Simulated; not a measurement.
# Thermal amplitudes and Debye-Waller factors of Bi and Te in Bi₂Te₃ at 300 K from self force constants

## Problem

Bi₂Te₃ is a layered thermoelectric material used near room temperature. Refining its site occupancies from diffraction data requires the thermal motion of each atom, because this motion weakens reflections much as missing atoms do. A full phonon calculation gives the amplitudes. A quicker estimate uses only the self force constant $\Phi$, the curvature of the energy when one atom moves and all others stay fixed.

The force constants below are computed; the starting structure came from the Crystallography Open Database. The Te value belongs to one of the two inequivalent Te sites.

| quantity | symbol | value | unit | origin |
| --- | --- | --- | --- | --- |
| temperature | $T$ | 300 | K | chosen condition |
| sin θ/λ of a reflection | $\sin\theta/\lambda$ | 0.6 | 1/Å | chosen condition |
| shortest interatomic distance | $d$ | 3.060 | Å | computed [1] |
| highest frequency of the computed spectrum | $\tilde\nu_{\max}$ | 141.9 | cm⁻¹ | computed [1] |
| geometric mean frequency of the spectrum | $\tilde\nu_{\log}$ | 74.80 | cm⁻¹ | computed [1] |
| mass of Bi | $M_{\rm Bi}$ | 208.98 | u | tabulated atomic mass (natural abundance) |
| self force constant of Bi, a third of the trace | $\Phi_{\rm Bi}$ | 4.338 | eV/Å² | computed [1] |
| mass of Te | $M_{\rm Te}$ | 127.60 | u | tabulated atomic mass (natural abundance) |
| self force constant of Te (one of its inequivalent sites; the reference is for the same site), a third of the trace | $\Phi_{\rm Te}$ | 3.763 | eV/Å² | computed [1] |

[1] Computed: unnamed code, DFT PBEsol, scalar-relativistic, plane waves, PAW.

Constants: $\hbar$ = 1.0546×10⁻³⁴ J s; $k_B$ = 1.3806×10⁻²³ J/K; $u$ = 1.6605×10⁻²⁷ kg; $e$ = 1.6022×10⁻¹⁹ C.

1. Derive the mean-square amplitude along one direction for an Einstein and for a Debye spectrum, both fixed by $\Phi$. Show that the Einstein value is a lower bound.
2. Evaluate both for Bi and Te at 300 K.
3. Find the Debye-Waller factors, the weakening of a reflection at $\sin\theta/\lambda=0.6$ Å⁻¹, and the size of the motion relative to the shortest interatomic distance.
4. Compare the amplitudes with the full harmonic sum. Does the estimate tell correctly which atom moves more?

## From force constants to amplitudes

Let $i$ label an atom and a direction. In the harmonic approximation the energy is $\tfrac12\sum_{ij}\Phi_{ij}u_iu_j$. The matrix $D_{ij}=\Phi_{ij}/\sqrt{M_iM_j}$ has eigenvalues $\omega_s^2$ and normalised eigenvectors $e_{is}$, so $u_i=M_i^{-1/2}\sum_s e_{is}Q_s$.

Each mode has mean energy $(\hbar\omega_s/2)\coth(\hbar\omega_s/2k_BT)$. Half of it is the potential energy $\omega_s^2\langle Q_s^2\rangle/2$, which gives $\langle Q_s^2\rangle$ and hence

$$\langle u^2\rangle=\frac{\hbar}{2M}\left\langle\frac{\coth(\hbar\omega/2k_BT)}{\omega}\right\rangle .$$

The outer average has weights $|e_{is}|^2$, which sum to one: this is the atom's projected spectrum. With the same weights,

$$\langle\omega^2\rangle=\sum_s|e_{is}|^2\omega_s^2=D_{ii}=\frac{\Phi_{ii}}{M_i}.$$

Averaging over three directions replaces $\Phi_{ii}$ by a third of the trace, $\Phi$.

**Einstein picture.** All weight is placed at $\omega_E^2=\Phi/M$. With $k_B\Theta_E=\hbar\omega_E$,

$$U_E=\frac{\hbar^2}{2Mk_B\Theta_E}\coth\frac{\Theta_E}{2T}.$$

To see the bound, set $z=\hbar\omega/2k_BT$ and use

$$\frac{\coth z}{z}=\frac1{z^2}+2\sum_{n=1}^{\infty}\frac1{z^2+n^2\pi^2}.$$

Every term is convex in $z^2$. Its average is therefore at least its value at the average $\omega^2$, so $U_E$ is a lower bound at any temperature.

**Debye picture.** The assumed spectrum is $3\omega^2/\omega_D^3$ up to $\omega_D$. Its second moment is

$$\langle\omega^2\rangle=\frac3{\omega_D^3}\int_0^{\omega_D}\omega^4\,d\omega=\frac35\omega_D^2,
\qquad \omega_D^2=\frac53\frac{\Phi}{M}.$$

With $t=\hbar\omega/k_BT$, $k_B\Theta_D=\hbar\omega_D$, $x=\Theta_D/T$ and $\coth(t/2)=1+2/(e^t-1)$,

$$U_D=\frac{3\hbar}{2M\omega_D^3}\left(\frac{k_BT}{\hbar}\right)^2
\left[\frac{x^2}{2}+2\int_0^x\frac{t\,dt}{e^t-1}\right]
=\frac{3\hbar^2T}{Mk_B\Theta_D^2}\left[\phi(x)+\frac x4\right],$$

where $\phi(x)=x^{-1}\int_0^x t\,dt/(e^t-1)$. Integrating $t/(e^t-1)=1-t/2+t^2/12-t^4/720+\dots$ term by term gives

$$\phi(x)+\frac x4=1+\frac{x^2}{36}-\frac{x^4}{3600}+\dots$$

**Classical limit.** For small $z$, $\coth z\to1/z$ and $\langle u^2\rangle=k_BT\langle\omega^{-2}\rangle/M$. The Einstein value becomes $k_BT/\Phi$. The Debye spectrum has $\langle\omega^{-2}\rangle=3/\omega_D^2$, which makes its amplitude $9/5$ as large.

## Amplitudes at 300 K

The factor $10^{20}$ under the root converts Å⁻² to m⁻²; in the amplitudes it converts m² to Å².

For Bi:

$$\Theta_E=\frac{1.0546\times10^{-34}}{1.3806\times10^{-23}}
\sqrt{\frac{4.338\times1.6022\times10^{-19}\times10^{20}}{208.98\times1.6605\times10^{-27}}}\ \mathrm K=108.1\ \mathrm K$$

$$U_E=\frac{(1.0546\times10^{-34})^2\times10^{20}}{2\times208.98\times1.6605\times10^{-27}\times1.3806\times10^{-23}\times108.1}
\coth\frac{108.1}{600}=0.00602\ \text{Å}^2$$

$$x=\sqrt{\frac53}\,\frac{108.1}{300}=0.4652,\qquad
\phi+\frac x4=1+\frac{0.4652^2}{36}-\frac{0.4652^4}{3600}=1.006$$

$$U_D=\frac{3(1.0546\times10^{-34})^2\times1.006\times10^{20}}
{208.98\times1.6605\times10^{-27}\times1.3806\times10^{-23}\times300\times0.4652^2}=0.0108\ \text{Å}^2$$

For Te:

$$\Theta_E=\frac{1.0546\times10^{-34}}{1.3806\times10^{-23}}
\sqrt{\frac{3.763\times1.6022\times10^{-19}\times10^{20}}{127.60\times1.6605\times10^{-27}}}\ \mathrm K=128.9\ \mathrm K$$

$$U_E=\frac{(1.0546\times10^{-34})^2\times10^{20}}{2\times127.60\times1.6605\times10^{-27}\times1.3806\times10^{-23}\times128.9}
\coth\frac{128.9}{600}=0.00697\ \text{Å}^2$$

$$x=\sqrt{\frac53}\,\frac{128.9}{300}=0.5547,\qquad
\phi+\frac x4=1+\frac{0.5547^2}{36}-\frac{0.5547^4}{3600}=1.009$$

$$U_D=\frac{3(1.0546\times10^{-34})^2\times1.009\times10^{20}}
{127.60\times1.6605\times10^{-27}\times1.3806\times10^{-23}\times300\times0.5547^2}=0.0125\ \text{Å}^2$$

The brackets near one show that the motion is almost classical. Even the highest computed frequency corresponds to only roughly 200 K.

## Weakening of a reflection

Harmonic displacements have a Gaussian distribution. An atom's scattering amplitude is therefore multiplied by $\exp(-q^2\langle u^2\rangle/2)$, with $q=4\pi\sin\theta/\lambda$. This equals $\exp[-B(\sin\theta/\lambda)^2]$ with $B=8\pi^2\langle u^2\rangle$. For Bi in the Debye picture,

$$B=8\pi^2\times0.0108\ \text{Å}^2=0.853\ \text{Å}^2.$$

The same relation gives roughly 0.99 Å² for Te. The Einstein values are roughly 0.48 Å² for Bi and 0.55 Å² for Te.

Intensity is the square of amplitude. If every atom had the Debye value of Bi, the intensity would be multiplied by

$$e^{-2W}=\exp(-2\times0.853\times0.6^2)=0.541.$$

The root-mean-square displacement in three dimensions, relative to the shortest distance, is

$$\frac{\sqrt{3U_D}}{d}=\frac{\sqrt{3\times0.0108}}{3.060}=0.059.$$

| step | symbol | value | unit |
| --- | --- | --- | --- |
| Einstein temperature of Bi | $\Theta_E(Bi)$ | 108.1 | K |
| Einstein amplitude of Bi | $U_E(Bi)$ | 0.00602 | Å² |
| reduced Debye temperature of Bi | $x(Bi)$ | 0.4652 | – |
| φ(x) + x/4 by its series | $\phi+x/4$ | 1.006 | – |
| Debye amplitude of Bi | $U_D(Bi)$ | 0.0108 | Å² |
| Einstein temperature of Te | $\Theta_E(Te)$ | 128.9 | K |
| Einstein amplitude of Te | $U_E(Te)$ | 0.00697 | Å² |
| reduced Debye temperature of Te | $x(Te)$ | 0.5547 | – |
| φ(x) + x/4 by its series | $\phi+x/4$ | 1.009 | – |
| Debye amplitude of Te | $U_D(Te)$ | 0.0125 | Å² |
| B factor of Bi, Debye estimate | $B$ | 0.853 | Å² |
| damping of the intensity if all atoms had this B | $e^{-2W}$ | 0.541 | – |
| root-mean-square amplitude in three dimensions over the shortest distance | $\sqrt{3U}/d$ | 0.059 | – |

## Comparison with the full harmonic spectrum

The reference is another calculation, not a measurement. It sums the harmonic spectrum obtained with the PBEsol functional at the static volume.

The runs behind the computed values (settings):

| task | program | k mesh | q mesh or supercell | cutoff | occupations | volume an atom (Å³) | gap on the mesh (eV) |
| --- | --- | --- | --- | --- | --- | --- | --- |
| phonons by linear response | unnamed code | 10×10×10 | 2×2×2 | 420 eV | fixed | 33.583 | 0.21 |

| quantity | model | reference value | unit | model less reference |
| --- | --- | --- | --- | --- |
| Einstein amplitude of Bi, against the sum over the full harmonic spectrum (a third of the trace of U) | 0.00602 | 0.0135 (a) | Å² | −0.00748 (−55 %) |
| Debye amplitude of Bi, against the same | 0.0108 | 0.0135 (a) | Å² | −0.00270 (−20.0 %) |
| Einstein amplitude of Te, against the sum over the full harmonic spectrum (a third of the trace of U) | 0.00697 | 0.0101 (a) | Å² | −0.00313 (−31 %) |
| Debye amplitude of Te, against the same | 0.0125 | 0.0101 (a) | Å² | +0.00240 (+24 %) |

(a) Full calculation, as in [1].

Both Einstein values lie below the reference, as the bound requires. Fixed neighbours cannot yield, whereas in long acoustic waves they move with the atom. The Debye shape restores part of this motion, but it leaves Bi 20.0 % too low and puts Te 24 % too high.

It also gets the order wrong: the estimate makes Te move more, while the reference makes Bi move more. The two Debye errors have opposite signs, so an average over these two atoms would hide them.

The different masses do not explain the reversal. For a large crystal held in place, $(D^{-1})_{ii}=M_i(\Phi^{-1})_{ii}$, so the classical amplitude is $k_BT(\Phi^{-1})_{ii}$, which contains no mass. What matters is how the surroundings yield.

The ratio of reference to Einstein amplitude shows this directly. It is 2.24 for Bi and 1.45 for Te, against about $9/5$ for a Debye spectrum. Relative to that shape, the low frequencies therefore count for more in Bi and for less in Te.

The finite mesh of the reference sum misses part of the longest waves. In a Debye spectrum equal frequency intervals contribute equally to $\langle\omega^{-2}\rangle$, so the loss falls off only slowly as the mesh is refined. It amounts to some per cent here. Correcting it would reduce the Te overshoot slightly and enlarge the Bi shortfall.

In the longest waves all atoms of a cell move alike, so the missing part adds equally to both amplitudes and cannot reverse their order. The same holds for rigid motion of whole layers. The larger Bi amplitude must come from modes in which atoms within a layer move differently. The full calculation contains such modes: in the softest optical vibrations at the zone centre, Bi moves while this Te site stays at rest. Such modes are interpolated from a coarse 2×2×2 mesh, which leaves a doubt of unknown sign in the reference.

## What limits the accuracy

The limiting input is the assumed shape of the spectrum. In the classical limit

$$\langle u^2\rangle=\frac{k_BT}{\Phi}\,\langle\omega^2\rangle\langle\omega^{-2}\rangle,$$

so an error in the product of moments passes in full to the amplitude and to $B$. Raising the Bi amplitude from the Debye value to the reference would lower the intensity considered above by roughly 14 %.

The force constant matters less. If all force constants were too stiff by 5 to 10 %, a plausible error at this level of theory, the amplitudes would be too small by about the same fraction. The estimate and the reference would shift together, so this error does not explain their difference.

For Bi₂Te₃, the self force constants give the size of the motion to about a quarter when combined with a Debye shape, but they do not reliably rank the atoms. Measured amplitudes also contain the effects of thermal expansion, anharmonicity and static disorder, which raise them above the harmonic value.

Measured cost of this study's runs, whether or not they are used above (PBEsol, Bi2Te3, 5 atoms, cutoff 420 eV), all on 1 × NVIDIA GB200 with 16 threads of Arm Neoverse V2, shared host:

| run | k-mesh | q-mesh | runs | wall time |
| --- | --- | --- | --- | --- |
| cell relaxation | 9×9×9 | – | 2 | 4.1 to 4.6 s each |
| DFPT phonons | 10×10×10 | 2×2×2 | 1 | 71 s |
